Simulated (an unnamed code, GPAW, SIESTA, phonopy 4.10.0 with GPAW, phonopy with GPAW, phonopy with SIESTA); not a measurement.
**ZnS (F-43m): modes at Γ in several programs**

Aim: the zone-centre modes of ZnS (F-43m) from the forces on displaced atoms, in more than one program.

Program: GPAW 26.7.0. Level of theory: DFT LDA, scalar-relativistic, plane waves, GPAW PAW setups (first level). Results are calculated unless marked as measured.

The database entry behind the starting cell differs from later determinations by our own check (about 0.1 % short), so it need not match the best structure at ambient conditions.

## 1. The structure

Symmetry: F-43m, No. 216, cubic system. The conventional cell has a = 5.404 Å, b = 5.404 Å, c = 5.404 Å, α = 90.00°, β = 90.00°, γ = 90.00°. Zn has 4 S at 2.34 Å nearest. Nearest to S lie 4 Zn at 2.34 Å. Farther neighbours and most contacts between anions are not listed.

## 2. A probe with smearing

A cheap run with smearing and empty bands tells whether the crystal has a gap, which sets the smearing width and the k meshes later on.

This step: DFT LDA, scalar-relativistic, plane waves, PAW (unnamed code).

input.yaml reads:

```yaml
crystal:
  lattice:
    - [0.0, 2.702, 2.702]
    - [2.702, 0.0, 2.702]
    - [2.702, 2.702, 0.0]
  atoms:
    - { symbol: Zn, position: [0.25, 0.25, 0.25] }
    - { symbol: S, position: [0.0, 0.0, 0.0] }
kpoints:
  mp_grid: { grid: [6, 6, 6] }
hamiltonian:
  xc: lda
scf:
  occupations: { method: gaussian, width: 0.1 }
output:
  forces: true
  stress: true
  eigenvalues: true
```

Launch:

```console
> dft run input.yaml --threads 4 --pin off --max-ram 9216MiB --backend cpu --events-out ev --progress --plain --runs-dir out
```

Numbers of over 12 decimals in the logs are rounded to 6 here.

Log:

```text
Engine: dft, x86_64-unknown-linux-gnu
Pseudopotentials: kind: paw
Pseudopotential: Zn, paw, valence charge 12, recommended cutoff 420 eV (normal), Zn.paw
Pseudopotential: S, paw, valence charge 6, recommended cutoff 420 eV (normal), S.paw
Functional definition: SPW92
  exchange = slater_x
  correlation = pw_c
Crystal: 2 atoms, lattice volume = 39.454 Å³
Basis set: ecut = 420 eV, 749 PW (Γ)
Bands: 13, of which v1, the nominal top of the filled ones, is band 9 counted from 1 (8 counted from 0)
Symmetry: 24 space group operations
Space group: F-43m (ITA 216), of the structure as read, at distance tolerance 3.4e-5 Å
k-points: 16 of 216 (time reversal used)
Non-local potential: Zn, projectors of the file, l = 0: 2, l = 1: 2, l = 2: 3, l = 3: 1
Non-local potential: S, projectors of the file, l = 0: 2, l = 1: 2, l = 2: 2
PAW form: soft (Blöchl's): semilocal exchange-correlation on the pseudo side does not see the compensation charge
[...]
E_ewald      = -1253.379294
  E_core_change = 1.710339  (= ΣΔE_core)
  E_smearing   = -0.000000  (= −TS)
  E_closure    = 0.000000  (closes the sum)
  Σ components = -4117.400997   (vs F -4117.400997, Δ=0.00e0)
--- Forces (eV/Å), atoms counted from 1 ---
  atom   1  Zn    -0.00000000     0.00000000     0.00000000
  atom   2  S      0.00000000    -0.00000000    -0.00000000
  max |Σ_I F_I| component: 3.24e-17 eV/Å
--- Stress (GPa, compression-positive) ---
       -4.532916       0.000000       0.000000
        0.000000      -4.532916       0.000000
       -0.000000       0.000000      -4.532916
  P = ⅓ Tr σ = -4.5329 GPa (-45.329 kbar)
--- Band table (eV; the first three rows and the last of 16) ---
  k-point 0: bands = [... 5 lower, -0.4951, 5.5095, 5.5095, 5.5095, 7.3658, 11.7279, 11.7279, 11.7279]
  k-point 1: bands = [... 5 lower, -0.4971, 3.7624, 5.2588, 5.2588, 8.5159, 11.6862, 12.1306, 12.1306]
  k-point 2: bands = [... 5 lower, -0.4836, 1.5272, 4.8259, 4.8259, 8.7239, 12.3802, 12.3802, 13.1123]
  k-point 15: bands = [... 5 lower, -0.1312, 0.8332, 2.8371, 2.8599, 10.1573, 10.6898, 14.3060, 14.3146]
[key lines of the parts left out:]
SCF converged after 6 iterations
Free energy (F): -4117.400997 eV
Fermi energy:    6.440565 eV
```

The job ended after 0.24 s (4 threads of AMD EPYC 9R45, shared host; peak memory 0.34 GiB; 0.54 s of CPU time).

Worked out from the results:

```yaml
pressure: -4.533 GPa
gap_on_the_k_mesh: 1.856 eV
volume_per_atom: 19.73 Å³
```

A gap of 1.9 eV opens on this mesh, so the crystal is taken as an insulator; the start stands at -4.5 GPa.

## 3. Relaxing the cell, GPAW LDA

A level has its own equilibrium cell, which is sought here; levels that aren't relaxed below take the first one's cell. Plane waves don't move with the atoms and converge with the cutoff; the PAW setups add fixed atomic parts.

This step: DFT LDA, scalar-relativistic, plane waves, GPAW PAW setups (GPAW 26.7.0).

relax.py reads:

```python
import os
import numpy as np
from ase.io import read, write
from gpaw import GPAW, PW, FermiDirac
from ase.constraints import FixSymmetry
from ase.optimize import BFGS
from ase.filters import FrechetCellFilter

def calculator(label):
    return GPAW(mode=PW(650), xc='LDA', kpts={'size': (8, 8, 8), 'gamma': True}, occupations=FermiDirac(0.01),
                convergence={'forces': 1e-4, 'density': 1e-7}, maxiter=200, txt=label + '.txt')

atoms = read('POSCAR')
atoms.set_constraint(FixSymmetry(atoms, symprec=1e-3))
atoms.calc = calculator('relax')
opt = BFGS(FrechetCellFilter(atoms), trajectory='relax.traj')
if not opt.run(fmax=0.002, steps=80):
    raise RuntimeError('relaxation not converged')
print('cell', atoms.cell.cellpar().round(4), 'volume per atom', round(atoms.get_volume() / len(atoms), 4))
```

POSCAR reads:

```
Zn S 
 1.0000000000000000
     0.0000000000000000    2.7020000000000000    2.7020000000000000
     2.7020000000000000    0.0000000000000000    2.7020000000000000
     2.7020000000000000    2.7020000000000000    0.0000000000000000
 Zn  S  
   1   1
Direct
  0.2500000000000000  0.2500000000000000  0.2500000000000000
  0.0000000000000000  0.0000000000000000 -0.0000000000000000
```

Launch:

```console
> mpirun -n 4 gpaw python relax.py
```

Log:

```text
[clock times left out]
Step          Energy          fmax
BFGS:    0       -8.276924        0.603691
BFGS:    1       -8.290950        0.491366
BFGS:    2       -8.316245        0.045435
BFGS:    3       -8.316498        0.002979
BFGS:    4       -8.316499        0.000013
cell [ 3.7393  3.7393  3.7393 60.     60.     60.    ] volume per atom 18.4847
cell [ 3.7393  3.7393  3.7393 60.     60.     60.    ] volume per atom 18.4847
cell [ 3.7393  3.7393  3.7393 60.     60.     60.    ] volume per atom 18.4847
cell [ 3.7393  3.7393  3.7393 60.     60.     60.    ] volume per atom 18.4847
```

Hardware: 4 MPI ranks.

The steps of the relaxation:

| step | energy less that of the first step (eV) | volume (Å³) |
| --- | --- | --- |
| 1 | 0.0000 | 39.45 |
| 2 | -0.0140 | 38.95 |
| 3 | -0.0393 | 36.80 |
| 4 | -0.0396 | 36.98 |
| 5 | -0.0396 | 36.97 |

| conventional cell, symmetrised | before | after | change |
| --- | --- | --- | --- |
| a (Å) | 5.404 | 5.288 | -2.1 % |
| b (Å) | 5.404 | 5.288 | -2.1 % |
| c (Å) | 5.404 | 5.288 | -2.1 % |
| volume (Å³/atom) | 19.73 | 18.48 | -6.3 % |

Final coordinates:

```xyz
2
Lattice="0.0000 2.6441 2.6441 2.6441 0.0000 2.6441 2.6441 2.6441 0.0000" Properties=species:S:1:pos:R:3 pbc="T T T"
Zn    1.3220    1.3220    1.3220
S     0.0000    0.0000    0.0000
```

Worked out from the results:

* volume per atom: 18.48 Å³

The cutoff is raised for this step, since the stress converges more slowly than the forces and a low one would shrink the cell.

## 4. Forces on displaced atoms, GPAW LDA (own cell)

At the zone centre all cells move alike, so single atoms of the unit cell are moved, by 0.02 Å along the few directions that symmetry leaves unlike.

forces.py reads:

```python
import os
import numpy as np
from ase.io import read, write
from gpaw import GPAW, PW, FermiDirac
from glob import glob
from ase.parallel import parprint, world

def calculator(label):
    return GPAW(mode=PW(600), xc='LDA', kpts={'size': (8, 8, 8), 'gamma': True}, occupations=FermiDirac(0.01),
                convergence={'forces': 1e-4, 'density': 1e-7}, maxiter=200, txt=label + '.txt')

forces = []
for name in sorted(glob('POSCAR-*')):
    atoms = read(name, format='vasp')
    atoms.calc = calculator(name.replace('POSCAR', 'disp'))
    forces.append(atoms.get_forces())
    parprint(name, 'energy', round(atoms.get_potential_energy(), 6), 'eV  largest force', round(float(abs(forces[-1]).max()), 5), 'eV/A', flush=True)
if world.rank == 0:
    np.save('forces.npy', np.array(forces))
```

POSCAR reads:

```
Zn S 
 1.0000000000000000
     0.0000000000000000    2.6440591000000002    2.6440590999999989
     2.6440590999999998    0.0000000000000000    2.6440590999999993
     2.6440590999999998    2.6440591000000007    0.0000000000000000
 Zn  S  
   1   1
Direct
  0.2500000000000000  0.2499999999999999  0.2500000000000001
  0.0000000000000000  0.0000000000000000 -0.0000000000000000
```

displace.py reads:

```python
import phonopy
from phonopy.interface.calculator import read_crystal_structure, write_supercells_with_displacements

cell, info = read_crystal_structure('POSCAR', interface_mode='vasp')
ph = phonopy.Phonopy(cell, supercell_matrix=[1, 1, 1], primitive_matrix='P')
ph.generate_displacements(distance=0.02)
write_supercells_with_displacements('vasp', ph.supercell, ph.supercells_with_displacements)
ph.save('phonopy_disp.yaml')
print(len(ph.supercells_with_displacements), 'displaced supercells of', len(ph.supercell), 'atoms')
```

Launch:

```console
> python displace.py
> mpirun -n 4 gpaw python forces.py
```

Log:

```text
POSCAR-001 energy -8.313653 eV  largest force 0.09516 eV/A
POSCAR-002 energy -8.313653 eV  largest force 0.09516 eV/A
```

Worked out from the results:

* net force left over, by displaced cell: 0, 0 eV/Å

The largest force component is 0.095 eV/Å.

## 5. Force constants by phonopy, GPAW LDA (own cell)

Forces over shifts give the constants, symmetry fills in the rest, and the drift of the forces is removed so that the acoustic modes vanish at Γ.

phonons.py reads:

```python
import numpy as np
import phonopy

ph = phonopy.load('phonopy_disp.yaml', produce_fc=False, is_nac=False)
f = np.load('forces.npy')
ph.forces = f - f.mean(axis=1, keepdims=True)
ph.produce_force_constants()
ph.symmetrize_force_constants()
ph.run_qpoints([[0, 0, 0]])
print('THz', np.round(ph.qpoints.frequencies[0], 3))
ph.set_irreps([0, 0, 0], degeneracy_tolerance=0.05)
ph.show_irreps()
```

Launch:

```console
> python phonons.py
```

Log:

```text
THz [-0.     0.     0.     8.743  8.743  8.743]

-------------------------------
  Irreducible representations
-------------------------------
q-point: [0. 0. 0.]
Point group: -43m
Point group at q-point: -43m

Original rotation matrices:

     1         2         3         4         5         6
 --------  --------  --------  --------  --------  --------
  1  0  0   0  1  0   0  0  1  -1 -1 -1  -1 -1 -1   1  0  0
  0  1  0   0  0  1  -1 -1 -1   1  0  0   0  0  1  -1 -1 -1
  0  0  1  -1 -1 -1   1  0  0   0  1  0   0  1  0   0  0  1

     7         8         9        10        11        12
 --------  --------  --------  --------  --------  --------
  0  1  0   0  0  1  -1 -1 -1   1  0  0   0  1  0   0  0  1
  1  0  0   0  1  0   1  0  0   0  1  0   0  0  1  -1 -1 -1
 -1 -1 -1   1  0  0   0  0  1  -1 -1 -1   1  0  0   0  1  0

    13        14        15        16        17        18
 --------  --------  --------  --------  --------  --------
  1  0  0   0  1  0   0  0  1  -1 -1 -1   0  1  0   0  0  1
 -1 -1 -1   1  0  0   0  1  0   0  0  1  -1 -1 -1   1  0  0
  0  1  0   0  0  1  -1 -1 -1   1  0  0   0  0  1  -1 -1 -1

    19        20        21        22        23        24
 --------  --------  --------  --------  --------  --------
 -1 -1 -1   1  0  0   0  0  1  -1 -1 -1   1  0  0   0  1  0
  0  1  0   0  0  1   1  0  0   0  1  0   0  0  1  -1 -1 -1
  1  0  0   0  1  0   0  1  0   0  0  1  -1 -1 -1   1  0  0

Transformation matrix:

 0.000  0.500  0.500
-0.500 -0.500  0.000
 0.500  0.000  0.500

Rotation matrices after transformation matrix:

     E        S4        C2        S4        C2        sgd
 --------  --------  --------  --------  --------  --------
  1  0  0   0  1  0  -1  0  0   0 -1  0   1  0  0   0  1  0
  0  1  0  -1  0  0   0 -1  0   1  0  0   0 -1  0   1  0  0
  0  0  1   0  0 -1   0  0  1   0  0 -1   0  0 -1   0  0  1

    C2        sgd       C3        sgd       C3        S4
 --------  --------  --------  --------  --------  --------
 -1  0  0   0 -1  0   0  0  1   0  0 -1   0  0  1   0  0 -1
  0  1  0  -1  0  0   1  0  0   0  1  0  -1  0  0   0 -1  0
  0  0 -1   0  0  1   0  1  0  -1  0  0   0 -1  0   1  0  0

    C3        sgd       C3        S4        C3        S4
 --------  --------  --------  --------  --------  --------
  0  0 -1   0  0  1   0  0 -1   0  0  1   0  1  0  -1  0  0
  1  0  0   0  1  0  -1  0  0   0 -1  0   0  0  1   0  0 -1
  0 -1  0   1  0  0   0  1  0  -1  0  0   1  0  0   0  1  0

    C3        sgd       C3        sgd       C3        S4
 --------  --------  --------  --------  --------  --------
  0 -1  0   1  0  0   0 -1  0   1  0  0   0  1  0  -1  0  0
  0  0  1   0  0 -1   0  0 -1   0  0  1   0  0 -1   0  0  1
 -1  0  0   0 -1  0   1  0  0   0  1  0  -1  0  0   0 -1  0

Character table:

  1 (  -0.000): T2
    ( 3,   0.0) ( 1, 180.0) ( 1, 180.0) ( 1, 180.0) ( 1, 180.0) ( 1,   0.0)
    ( 1, 180.0) ( 1,   0.0) ( 0,   0.0) ( 1,   0.0) ( 0,   0.0) ( 1, 180.0)
    ( 0,   0.0) ( 1,   0.0) ( 0,   0.0) ( 1, 180.0) ( 0,   0.0) ( 1, 180.0)
    ( 0,   0.0) ( 1,   0.0) ( 0,   0.0) ( 1,   0.0) ( 0,   0.0) ( 1, 180.0)

  4 (   8.743): T2
    ( 3,   0.0) ( 1, 180.0) ( 1, 180.0) ( 1, 180.0) ( 1, 180.0) ( 1,   0.0)
    ( 1, 180.0) ( 1,   0.0) ( 0,   0.0) ( 1,   0.0) ( 0,   0.0) ( 1, 180.0)
    ( 0,   0.0) ( 1,   0.0) ( 0,   0.0) ( 1, 180.0) ( 0,   0.0) ( 1, 180.0)
    ( 0,   0.0) ( 1,   0.0) ( 0,   0.0) ( 1,   0.0) ( 0,   0.0) ( 1, 180.0)
```

Numbers from this step:

- highest optical zone-centre mode (no LO-TO term): 291.6 cm⁻¹
- lowest optical zone-centre mode: 291.6 cm⁻¹

No LO-TO term; unit eigenvectors of the mass-weighted matrix. Modes at Γ, with each element's share of the kinetic energy:

| mode | frequency (cm⁻¹) | symmetry | Zn % | S % |
| --- | --- | --- | --- | --- |
| 1 | 0.0 | T2 | 67 | 33 |
| 2 | 0.0 | T2 | 67 | 33 |
| 3 | 0.0 | T2 | 67 | 33 |
| 4 | 291.6 | T2 | 33 | 67 |
| 5 | 291.6 | T2 | 33 | 67 |
| 6 | 291.6 | T2 | 33 | 67 |

Displacements in mode 5 (291.6 cm⁻¹), the largest set to 1:
```
Zn1  0.00 -0.49  0.00
S2   0.00  1.00  0.00
```

The lowest optical mode at Γ lies at 292 cm⁻¹.

## 6. The level's own cell, SIESTA LDA DZP

A level has its own equilibrium cell, which is sought here; levels that aren't relaxed below take the first one's cell. Strictly confined atomic orbitals (DZP) keep the basis small; forces then carry an error of the basis and a ripple from the real-space grid.

This step: DFT LDA, numerical atomic orbitals (DZP), PseudoDojo norm-conserving pseudopotentials converted to PSML (SIESTA 5.4.2).

relax.py reads:

```python
import os
import numpy as np
from ase.io import read, write
from ase.units import Rydberg
from ase.calculators.siesta import Siesta
from ase.calculators.siesta.parameters import Species
from ase.constraints import FixSymmetry
from ase.optimize import BFGS
from ase.filters import FrechetCellFilter

def calculator(label):
    return Siesta(label='siesta', directory=label, command='mpirun -n 4 siesta < PREFIX.fdf > PREFIX.out', xc='PW92', basis_set='DZP',
                  energy_shift=0.005 * Rydberg, mesh_cutoff=800 * Rydberg, spin='non-polarized', pseudo_path=os.path.abspath('pseudo'), symlink_pseudos=True,
                  species=[Species(symbol=e, basis_set='DZP', pseudopotential=e + '.psml') for e in ['Zn', 'S']],
                  fdf_arguments={'kgrid.MonkhorstPack': ['8 0 0 0.0', '0 8 0 0.0', '0 0 8 0.0'], 'SCF.DM.Tolerance': 1e-6, 'MaxSCFIterations': 200, 'SCF.MustConverge': True,
                                 'ElectronicTemperature': '0.01 eV', 'SCF.Mixer.Weight': 0.2, 'SCF.Mixer.History': 8, 'Diag.ParallelOverK': True,
                                 'Grid.CellSampling': ['0.5 0.5 0.0', '0.5 0.0 0.5', '0.0 0.5 0.5']})

atoms = read('POSCAR')
atoms.set_constraint(FixSymmetry(atoms, symprec=1e-3))
atoms.calc = calculator('relax')
opt = BFGS(FrechetCellFilter(atoms), trajectory='relax.traj')
if not opt.run(fmax=0.002, steps=80):
    raise RuntimeError('relaxation not converged')
print('cell', atoms.cell.cellpar().round(4), 'volume per atom', round(atoms.get_volume() / len(atoms), 4))
```

POSCAR is that of step 4.

Launch:

```console
> python relax.py
```

Log:

```text
[clock times left out]
Step          Energy          fmax
BFGS:    0    -5985.685382        0.254930
BFGS:    1    -5985.687834        0.195528
BFGS:    2    -5985.691424        0.007358
BFGS:    3    -5985.691429        0.000156
cell [ 3.7695  3.7695  3.7695 60.     60.     60.    ] volume per atom 18.9365
```

Relaxation path:

| step | energy less that of the first step (eV) | largest force (eV/Å) | volume (Å³) |
| --- | --- | --- | --- |
| 1 | 0.0000 | 0.0007 | 36.97 |
| 2 | -0.0025 | 0.0005 | 37.17 |
| 3 | -0.0060 | 0.0008 | 37.85 |
| 4 | -0.0060 | 0.0008 | 37.87 |

| conventional cell, symmetrised | before | after | change |
| --- | --- | --- | --- |
| a (Å) | 5.288 | 5.331 | +0.8 % |
| b (Å) | 5.288 | 5.331 | +0.8 % |
| c (Å) | 5.288 | 5.331 | +0.8 % |
| volume (Å³/atom) | 18.48 | 18.94 | +2.4 % |

The relaxed structure:

```xyz
2
Lattice="0.0000 2.6654 2.6654 2.6654 0.0000 2.6654 2.6654 2.6654 0.0000" Properties=species:S:1:pos:R:3 pbc="T T T"
Zn    1.3327    1.3327    1.3327
S     0.0000    0.0000    0.0000
```

Worked out from the results:

```
volume per atom : 18.94 Å³
```

Its volume is 2.4 % above that of the first level.

## 7. Displaced cells, SIESTA LDA DZP (own cell)

forces.py reads:

```python
import os
import numpy as np
from ase.io import read, write
from ase.units import Rydberg
from ase.calculators.siesta import Siesta
from ase.calculators.siesta.parameters import Species
from glob import glob

def calculator(label):
    return Siesta(label='siesta', directory=label, command='mpirun -n 4 siesta < PREFIX.fdf > PREFIX.out', xc='PW92', basis_set='DZP',
                  energy_shift=0.005 * Rydberg, mesh_cutoff=800 * Rydberg, spin='non-polarized', pseudo_path=os.path.abspath('pseudo'), symlink_pseudos=True,
                  species=[Species(symbol=e, basis_set='DZP', pseudopotential=e + '.psml') for e in ['Zn', 'S']],
                  fdf_arguments={'kgrid.MonkhorstPack': ['8 0 0 0.0', '0 8 0 0.0', '0 0 8 0.0'], 'SCF.DM.Tolerance': 1e-6, 'MaxSCFIterations': 200, 'SCF.MustConverge': True,
                                 'ElectronicTemperature': '0.01 eV', 'SCF.Mixer.Weight': 0.2, 'SCF.Mixer.History': 8, 'Diag.ParallelOverK': True,
                                 'Grid.CellSampling': ['0.5 0.5 0.0', '0.5 0.0 0.5', '0.0 0.5 0.5']})

forces = []
for name in sorted(glob('POSCAR-*')):
    atoms = read(name, format='vasp')
    atoms.calc = calculator(name.replace('POSCAR', 'disp'))
    forces.append(atoms.get_forces())
    print(name, 'energy', round(atoms.get_potential_energy(), 6), 'eV  largest force', round(float(abs(forces[-1]).max()), 5), 'eV/A', flush=True)
np.save('forces.npy', np.array(forces))
```

POSCAR reads:

```
Zn S 
 1.0000000000000000
     0.0000000000000000    2.6654270999999992    2.6654270999999992
     2.6654270999999996    0.0000000000000000    2.6654270999999992
     2.6654270999999996    2.6654270999999992    0.0000000000000000
 Zn  S  
   1   1
Direct
  0.2500000000000000  0.2500000000000001  0.2500000000000000
  0.0000000000000000  0.0000000000000000 -0.0000000000000000
```

displace.py is that of step 4.

Launch:

```console
> python displace.py
> python forces.py
```

Log:

```text
POSCAR-001 energy -5985.689956 eV  largest force 0.10446 eV/A
POSCAR-002 energy -5985.68996 eV  largest force 0.10438 eV/A
```

Worked out from the results:

* net force left over, by displaced cell: 4.40e-4, 8.00e-4 eV/Å

The largest force component is 0.10 eV/Å.

(Continued in part 2 of 2.)

[Host names and launcher messages were left out of these logs when they were recorded.]

[Logs are printed without paths, hosts, clocks, repeated set-up lines and the standing remarks that a program may print on its own settings, such as how far it seeks lower states.]

[Hosts, paths, dates, database ids (printed as entryN), source tags and the programs' standing remarks are cut or masked in the printed files.]
